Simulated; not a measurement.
# Monolayer T-ZrS2, strain -3 %: surface electronic structure, part 2 of 2

Wanted: the bands by layer, the work function or ionisation potential, and valence spectra of monolayer T-ZrS2, strain -3 %.

DFT, PBEsol, plane-wave PAW, scalar-relativistic; PAW set soft_1.

So far, gap on the k-mesh (eV): step 2 (relaxing the atoms) 0.626.

### Step 3. Bands by layer (continued)

Peaks of A(k,E) at the labelled points: for each region the eleven nearest the zero at most, each over 6 % of that point's highest, and the highest may be left out; weight and spread sum the levels within three half widths or 0.3 eV, so near peaks share levels. Peaks of the spectral function, the first 40 of 60 rows:

```
point  weight on  E (eV)  A (1/eV)  weight near the peak  rms spread of levels (eV)
    K      total   -3.67     8.503                     3                      0.092
    K      total   -3.49     5.203                     3                      0.092
    K      total   -2.19     8.226                     3                      0.132
    K      total   -1.93     4.583                     3                      0.132
    K      total    2.57     4.153                     1                          0
    K      total    3.05      8.08                     2                          0
    K        top   -3.67     2.425                 0.905                      0.095
    K        top   -3.49     1.709                 0.905                      0.095
    K        top   -2.19     2.224                 0.923                      0.138
    K        top   -1.93     1.712                 0.923                      0.138
    K        top    2.59     0.341                 0.078                          0
    K        top    3.05     1.145                 0.285                          0
    K     middle   -3.67     1.418                 0.428                      0.077
    K     middle   -2.19     2.268                 0.622                      0.077
    K     middle    2.57     2.241                 0.541                          0
    K     middle    3.05     4.318                 1.069                          0
    Γ      total   -4.31     4.006                     1                          0
    Γ      total   -2.69     7.928                     2                          0
    Γ      total   -1.29     4.015                     1                          0
    Γ      total   -0.01     7.965                     2                          0
    Γ      total    1.57     8.036                     2                          0
    Γ      total    2.19     4.126                     1                          0
    Γ        top   -4.31     0.941                 0.235                          0
    Γ        top   -2.69      1.55                  0.39                          0
    Γ        top   -1.29     1.171                 0.292                          0
    Γ        top   -0.01     2.975                  0.75                          0
    Γ        top    1.57     0.648                 0.157                          0
    Γ        top    2.19     0.933                  0.23                          0
    Γ     middle   -4.31     1.482                 0.371                          0
    Γ     middle   -2.69     2.698                 0.682                          0
    Γ     middle   -1.29     0.572                 0.141                          0
    Γ     middle   -0.01     0.352                 0.084                          0
    Γ     middle    1.57     4.348                  1.09                          0
    Γ     middle    2.19     1.109                 0.261                          0
    M      total   -4.79     3.989                     1                          0
    M      total   -3.17     4.242                     1                          0
    M      total   -2.77      5.09                     2                      0.075
    M      total   -2.63     4.993                     2                      0.075
    M      total   -1.49     4.075                     1                          0
    M      total   -0.95     4.065                     1                          0
```

The DOS has structure finer than the step of the table below, so its rows give means over 1 eV, whole bins alone (the curve runs from -28.8 to 5.89 eV). Peaks (eV: height): total -26.7: 17.2, -11.6: 6.10, -2.6: 7.55, -1.4: 4.65; S 3p -3.4: 3.26, -2.6: 4.90, -1.4: 4.09, 5.1: 0.987; S 3s -11.6: 5.09; Zr 4d -2.6: 2.32, 3.1: 2.16, 3.6: 2.76, 3.9: 2.68; Zr 5s -12.6: 0.261, -12.3: 0.283, -12.0: 0.307, -4.0: 0.143.

* holds the states left over by the projection beside any projected weight of its own. The DOS by E, zero at the valence-band maximum; means over each step; values in states/eV/cell:

```
E (eV)  total     S 3p     S 3s   Zr 4d    Zr 5s   Zr 5p*  Zr 4p
   -28      0        0        0       0        0        0      0
   -27   5.89   0.0978   0.0348  0.0116   0.0118        0   5.73
   -26  0.109  0.00110   7.1e-5  9.6e-5   5.5e-5        0  0.107
   -25      0        0        0       0        0        0      0
   -24      0        0        0       0        0        0      0
   -23      0        0        0       0        0        0      0
   -22      0        0        0       0        0        0      0
   -21      0        0        0       0        0        0      0
   -20      0        0        0       0        0        0      0
   -19      0        0        0       0        0        0      0
   -18      0        0        0       0        0        0      0
   -17      0        0        0       0        0        0      0
   -16      0        0        0       0        0        0      0
   -15      0        0        0       0        0        0      0
   -14      0        0        0       0        0        0      0
   -13  0.228  0.00300    0.136  3.7e-4   0.0867  0.00126      0
   -12   2.83   0.0264     2.21   0.350    0.208   0.0379      0
   -11  0.941  0.00779    0.833  0.0592   0.0194   0.0211      0
   -10      0        0        0       0        0        0      0
    -9      0        0        0       0        0        0      0
    -8      0        0        0       0        0        0      0
    -7      0        0        0       0        0        0      0
    -6      0        0        0       0        0        0      0
    -5  0.288    0.175  0.00315  0.0777   0.0291  0.00314      0
    -4   2.40     1.56   0.0603   0.626    0.105   0.0420      0
    -3   3.79     2.59   0.0837   0.983   0.0642   0.0678      0
    -2   2.59     1.95   0.0707   0.500   0.0171   0.0554      0
    -1   2.79     2.47   0.0291   0.221  0.00862   0.0619      0
     0  0.155    0.133   6.9e-4  0.0177   4.0e-4  0.00269      0
     1  0.935    0.230   0.0147   0.647   0.0104   0.0332      0
     2   1.75    0.420  0.00573    1.25  0.00582   0.0664      0
     3   1.77    0.383  0.00370    1.31   0.0141   0.0660      0
     4   1.71    0.208   0.0145    1.39   0.0496   0.0528      0
     5   2.53    0.767    0.108    1.30  0.00895    0.339      0
```

Sums over each group's atoms; a table of it gives point samples, which can step over narrow peaks. DOS of the group against E, zero at the valence-band maximum; values in states/eV:

| E (eV) | layer 1: S 3p | layer 3: S 3p | layer 2: Zr 4d | layer 1: S 3s | layer 3: S 3s | layer 2: Zr 5s | layer 2: Zr 4p |
| --- | --- | --- | --- | --- | --- | --- | --- |
| -28 | 0 | 0 | 0 | 0 | 0 | 0 | 0 |
| -27 | 0.0622 | 0.0622 | 0.0164 | 0.0330 | 0.0330 | 0.0221 | 6.96 |
| -26 | 0 | 0 | 0 | 0 | 0 | 0 | 0 |
| -25 | 0 | 0 | 0 | 0 | 0 | 0 | 0 |
| -24 | 0 | 0 | 0 | 0 | 0 | 0 | 0 |
| -23 | 0 | 0 | 0 | 0 | 0 | 0 | 0 |
| -22 | 0 | 0 | 0 | 0 | 0 | 0 | 0 |
| -21 | 0 | 0 | 0 | 0 | 0 | 0 | 0 |
| -20 | 0 | 0 | 0 | 0 | 0 | 0 | 0 |
| -19 | 0 | 0 | 0 | 0 | 0 | 0 | 0 |
| -18 | 0 | 0 | 0 | 0 | 0 | 0 | 0 |
| -17 | 0 | 0 | 0 | 0 | 0 | 0 | 0 |
| -16 | 0 | 0 | 0 | 0 | 0 | 0 | 0 |
| -15 | 0 | 0 | 0 | 0 | 0 | 0 | 0 |
| -14 | 0 | 0 | 0 | 0 | 0 | 0 | 0 |
| -13 | 4.0e-4 | 4.0e-4 | 4.7e-5 | 0.0212 | 0.0212 | 0.0303 | 0 |
| -12 | 0.0142 | 0.0142 | 0.346 | 0.893 | 0.893 | 0.270 | 0 |
| -11 | 6.8e-4 | 6.8e-4 | 0.00479 | 0.0807 | 0.0807 | 0.00166 | 0 |
| -10 | 0 | 0 | 0 | 0 | 0 | 0 | 0 |
| -9 | 0 | 0 | 0 | 0 | 0 | 0 | 0 |
| -8 | 0 | 0 | 0 | 0 | 0 | 0 | 0 |
| -7 | 0 | 0 | 0 | 0 | 0 | 0 | 0 |
| -6 | 0 | 0 | 0 | 0 | 0 | 0 | 0 |
| -5 | 0.0116 | 0.0116 | 0.0106 | 1.0e-4 | 1.0e-4 | 0.00418 | 0 |
| -4 | 0.668 | 0.668 | 0.543 | 0.0347 | 0.0347 | 0.131 | 0 |
| -3 | 0.676 | 0.676 | 0.514 | 0.0110 | 0.0110 | 0.0429 | 0 |
| -2 | 0.798 | 0.798 | 0.388 | 0.0325 | 0.0325 | 0.0296 | 0 |
| -1 | 1.21 | 1.21 | 0.186 | 0.00938 | 0.00938 | 0.00294 | 0 |
| 0 | 0.0643 | 0.0643 | 0.00548 | 0 | 0 | 0 | 0 |
| 1 | 0.172 | 0.172 | 0.857 | 0.0100 | 0.0100 | 0.0127 | 0 |
| 2 | 0.138 | 0.138 | 0.861 | 0.00134 | 0.00134 | 0.00438 | 0 |
| 3 | 0.275 | 0.275 | 1.74 | 0.00284 | 0.00284 | 0.0195 | 0 |
| 4 | 0.0943 | 0.0943 | 1.69 | 0.00195 | 0.00195 | 0.0813 | 0 |
| 5 | 0.472 | 0.472 | 1.49 | 0.0411 | 0.0411 | 0.00612 | 0 |

Simulated valence spectra by photon energy, shown to 13 eV, since a deeper line would dwarf them at some energies; the 100 % can be that line's tail at the edge; this run's widths, added to any smearing of the DOS itself: Gaussian 0.45 eV, Lorentzian 0.1 eV plus 0.05 an eV of depth. Intensity against binding energy, zero at the valence-band maximum; values in % of the maximum within 13 eV:

```
binding energy (eV)  21.2 eV  60 eV  1486.7 eV  2150 eV  8047.8 eV
               -1.0    0.786   1.17      0.945    0.805      0.495
               -0.5     1.29   2.01       1.40     1.15      0.626
                0.0     4.22   7.18       3.98     3.08       1.27
                0.5     17.7   31.2       16.0     12.0       4.28
                1.0     40.1   71.8       36.4     27.5       9.78
                1.5     43.3   73.3       39.1     29.7       11.3
                2.0     47.2   59.6       38.7     29.8       12.0
                2.5     97.4   98.8       72.5     55.5       20.9
                3.0     65.8   68.5       49.5     38.0       14.8
                3.5     66.6   73.3       51.6     39.8       16.3
                4.0     46.2   47.3       35.9     28.1       12.7
                4.5     23.6   23.7       18.6     14.7       7.27
                5.0     7.68   7.90       6.49     5.23       2.82
                5.5     2.42   2.85       2.64     2.25       1.44
                6.0     1.32   1.80       1.91     1.70       1.25
                6.5    0.874   1.42       1.70     1.57       1.27
                7.0    0.631   1.27       1.68     1.60       1.38
                7.5    0.481   1.24       1.80     1.74       1.57
                8.0    0.380   1.33       2.04     2.01       1.87
                8.5    0.309   1.55       2.46     2.45       2.34
                9.0    0.256   1.97       3.19     3.18       3.10
                9.5    0.216   2.79       4.52     4.53       4.47
               10.0    0.185   4.56       7.33     7.35       7.32
               10.5        -   9.53       15.1     15.1       15.2
               11.0        -   27.8       43.5     43.7       43.8
               11.5        -   60.4       94.8     94.9       94.9
               12.0        -   49.7       78.9     79.0       79.6
               12.5        -   22.8       36.5     36.8       38.4
```

Maxima picked by a test of local sharpness, so broad peaks and shoulders can be missing; peaks within 0.45 eV of a curve's cut are left out. Valence peaks, by row:

```csv
photon energy (eV),binding energy (eV),height (% of the maximum within 13 eV),main shell,its share (%)
21.2,3.536,66.72,Zr 4d,60.01
21.2,2.586,100,Zr 4d,64.04
21.2,1.286,47.06,S 3p,67.2
60,26.79,42.79,Zr 4p,95.9
60,11.64,63.52,S 3s,95.4
60,3.486,73.62,S 3p,89.59
60,2.536,100,S 3p,88.38
60,1.286,81.25,S 3p,95.65
1487,26.79,262.8,Zr 4p,99.46
1487,11.64,100,S 3s,90.6
1487,3.486,51.7,S 3p,52.65
1487,2.586,73.86,S 3p,49.24
1487,1.286,42.52,S 3p,75.43
2150,26.79,280.9,Zr 4p,99.54
2150,11.64,100,S 3s,92.2
2150,3.486,39.87,S 3p,50.3
2150,2.586,56.54,S 3p,47.39
2150,1.336,32.3,S 3p,72.87
8048,26.79,271.5,Zr 4p,99.62
8048,11.64,100,S 3s,94.93
8048,3.536,16.33,S 3p,37.51
8048,2.586,21.21,S 3p,38.96
8048,1.336,12.08,S 3p,60.1
```

From the valence-band maximum. Table of planar mean, electrostatic potential by z:

```csv
z (Å),"planar mean, electrostatic potential (eV)"
0.0,6.13
0.5,6.13
1.0,6.13
1.5,6.13
2.0,6.13
2.5,6.13
3.0,6.13
3.5,6.13
4.0,6.13
4.5,6.12
5.0,6.11
5.5,6.05
6.0,5.73
6.5,4.10
7.0,-2.30
7.5,-6.09
8.0,-6.20
8.5,-10.2
9.0,-13.7
9.5,-9.08
10.0,-6.31
10.5,-5.77
11.0,-0.975
11.5,4.62
12.0,5.82
12.5,6.07
13.0,6.12
13.5,6.13
14.0,6.13
14.5,6.13
15.0,6.13
15.5,6.13
16.0,6.13
16.5,6.13
17.0,6.13
17.5,6.13
```

The intensity has structure finer than the step of the table below, so its rows give means over 1 eV, whole bins alone (the curve runs from -28.8 to 1.39 eV). Peaks (eV: height): S K-beta -2.5: 99.7, -1.3: 88.5; S K-beta, E along x -2.5: 95.2; S K-beta, E along y -2.5: 95.2; S K-beta, E along z -2.5: 109, -1.3: 97.7; S L2,3 -11.6: 99.6.

Shapes are the site's partial DOS without matrix elements, which overweights lines from ligand s bands. The intensity by emission energy less the core level's binding energy, zero at the valence-band maximum; means over each step; values in % of the unpolarised maximum:

```
emission energy less the core level's binding energy (eV)  S K-beta  S K-beta, E along x  S K-beta, E along y  S K-beta, E along z  S L2,3  Zr L-beta2
                                                      -28     0.639                0.609                0.609                0.698   0.287       0.545
                                                      -27      1.27                 1.25                 1.25                 1.31   0.685       0.719
                                                      -26     0.906                0.934                0.934                0.850   0.402       0.670
                                                      -25     0.405                0.416                0.416                0.384   0.186       0.551
                                                      -24     0.242                0.245                0.245                0.235   0.145       0.515
                                                      -23     0.187                0.188                0.188                0.184   0.145       0.532
                                                      -22     0.167                0.168                0.168                0.166   0.161       0.582
                                                      -21     0.164                0.164                0.164                0.163   0.189       0.658
                                                      -20     0.170                0.170                0.170                0.169   0.232       0.764
                                                      -19     0.182                0.182                0.182                0.181   0.297       0.912
                                                      -18     0.201                0.201                0.201                0.200   0.397        1.12
                                                      -17     0.226                0.226                0.226                0.227   0.562        1.44
                                                      -16     0.262                0.261                0.261                0.265   0.862        1.95
                                                      -15     0.313                0.310                0.310                0.321    1.50        2.90
                                                      -14     0.402                0.389                0.389                0.427    3.38        4.95
                                                      -13     0.629                0.576                0.576                0.734    14.3        10.3
                                                      -12      1.05                0.958                0.958                 1.25    69.3        19.6
                                                      -11     0.970                0.909                0.909                 1.09    43.3        16.4
                                                      -10     0.892                0.890                0.890                0.896    6.10        8.68
                                                       -9      1.12                 1.15                 1.15                 1.08    2.20        6.22
                                                       -8      1.60                 1.65                 1.65                 1.50    1.15        6.43
                                                       -7      2.55                 2.66                 2.66                 2.33   0.722        8.74
                                                       -6      5.03                 5.39                 5.39                 4.30   0.526        15.3
                                                       -5      16.8                 19.0                 19.0                 12.4   0.677        34.3
                                                       -4      55.2                 58.6                 58.6                 48.3    2.84        70.4
                                                       -3      86.5                 85.6                 85.6                 88.2    3.85        96.0
                                                       -2      83.8                 81.8                 81.8                 87.7    3.46        77.0
                                                       -1      74.8                 69.9                 69.9                 84.5    1.48        41.0
                                                        0      20.5                 20.6                 20.6                 20.3   0.210        18.9
```

Recipe: projected DOS times atomic cross section and asymmetry factor (unpolarised light, 54.7° from the beam), occupied states only, Fermi edge at 77 K, a Lorentzian width of 0.1 eV growing by 0.05 eV per eV of binding energy, and a resolution of 0.45 eV. Each atom is damped by exp[−depth/(λ cos θ)], θ = 75° from the normal, λ from the universal curve. Curves are cut 10 eV under the photon energy, above any shell that the free atom's threshold puts out of reach, or at the lower edge of the window: 10.5 eV at 21.2 eV, 28.8 eV at 60 eV, 28.8 eV at 1486.7 eV, 28.8 eV at 2150 eV and 28.8 eV at 8047.8 eV. A star in tables and legends marks shells that hold the states left over by the projection (0.6 % of the filled ones), a stand-in for orbitals that the files don't project on. Matrix elements of the solid and inelastic losses aren't modelled, nor non-dipole terms, which matter above 3 keV.

How the area divides among the shells (%):

```
shell  21.2 eV  60 eV  1486.7 eV  2150 eV  8047.8 eV
 S 3s      0.0   22.2       17.2     17.6       20.4
 S 3p     45.3   54.7       11.7      8.6        3.0
Zr 5s      0.0    0.3        0.6      0.7        1.7
Zr 4p      0.0   18.9       62.5     67.0       73.1
Zr 4d     54.5    3.9        7.9      5.9        1.7
```

Regions along c: top from 10.1 to 14.5 Å, middle from 8.4 to 9.6 Å.

States with weight above 0.08 nearest the zero at K of the zone, within the window kept, -4.8 to 4.9 eV (levels that the program groups as degenerate share a row):

```csv
E (eV),"weight, total","weight, top","weight, middle"
-3.68,2.00,0.56,0.35
-3.48,1.00,0.34,0.08
-2.19,2.00,0.53,0.57
-1.92,1.00,0.39,0.05
2.58,1.00,0.08,0.54
3.06,2.00,0.28,1.07
```

States with weight above 0.08 nearest the zero at Γ of the zone, within the window kept, -4.8 to 4.9 eV (levels that the program groups as degenerate share a row):

```
E (eV)  weight, total  weight, top  weight, middle
 -4.31           1.00         0.23            0.37
 -2.69           2.00         0.39            0.68
 -1.29           1.00         0.29            0.14
  0.00           2.00         0.75            0.08
  1.57           2.00         0.16            1.09
  2.20           1.00         0.23            0.26
```

States with weight above 0.08 nearest the zero at M of the zone, within the window kept, -4.8 to 4.9 eV (levels that the program groups as degenerate share a row):

```csv
E (eV),"weight, total","weight, top","weight, middle"
-4.79,1.00,0.28,0.20
-3.16,1.00,0.35,0.11
-2.77,1.00,0.27,0.29
-2.62,1.00,0.26,0.18
-1.48,1.00,0.30,0.20
-0.95,1.00,0.35,0.09
0.64,1.00,0.20,0.33
3.69,1.00,0.01,0.82
4.15,1.00,0.05,0.64
```

The largest force component on a free atom is 0.077 eV/Å. The relaxation held a dispersion term that this run leaves out, so the two needn't agree; the term doesn't enter the levels.

### Step 4. Results

```yaml
ionisation_potential: 6.13 eV
electron_affinity_kohn_sham: 5.49 eV
```

**Reading.** The valence top of monolayer T-ZrS2, strain -3 % lies 6.13 eV below the vacuum and the lowest empty level 5.49 eV. The gap on the path is indirect, from Γ to M. At 21.2 eV the valence spectrum has its highest listed peaks within 10.1 eV at 1.3 eV (S 3p), 2.6 eV (Zr 4d) and 3.5 eV (Zr 4d). At 1486.7 eV the valence spectrum has its highest listed peaks within 13 eV at 1.3 eV (S 3p), 2.6 eV (mixed, S 3p leading), 3.5 eV (S 3p) and 11.6 eV (S 3s), and the deeper Zr 4p line at 26.8 eV is higher still (without the spin–orbit splitting that a measurement shows). The shell named is the one with most of the intensity, cross sections included, not always the one with most states there. The strain counts from the parent's lattice, not from this functional's own. The affinity uses the Kohn–Sham gap, which is too small, so the true affinity is lower and the true ionisation potential usually higher.

Wall times of the underlying runs (ZrS2, 3 atoms, cutoff 420 eV), all on 4 threads of Intel Xeon Platinum 8375C at 2.90GHz (Ice Lake), shared host:

| run | level | k-mesh | wall time |
| --- | --- | --- | --- |
| relaxation of atoms | PBEsol+D3(BJ) | 6×6×1 | 1.5 s |
| SCF, states at listed k-points and DOS | PBEsol | 12×12×1 | 2.6 s |

[Logs are printed without paths, hosts, clocks, repeated set-up lines and the standing remarks that a program may print on its own settings, such as how far it seeks lower states.]

[Hosts, paths, dates, database ids (printed as entryN), source tags and the programs' standing remarks are cut or masked in the printed files.]

[Maps of the electrostatic potential energy from the program leave out the sawtooth potential of an applied field or a dipole correction, so their vacuum need not be flat; work functions include it.]
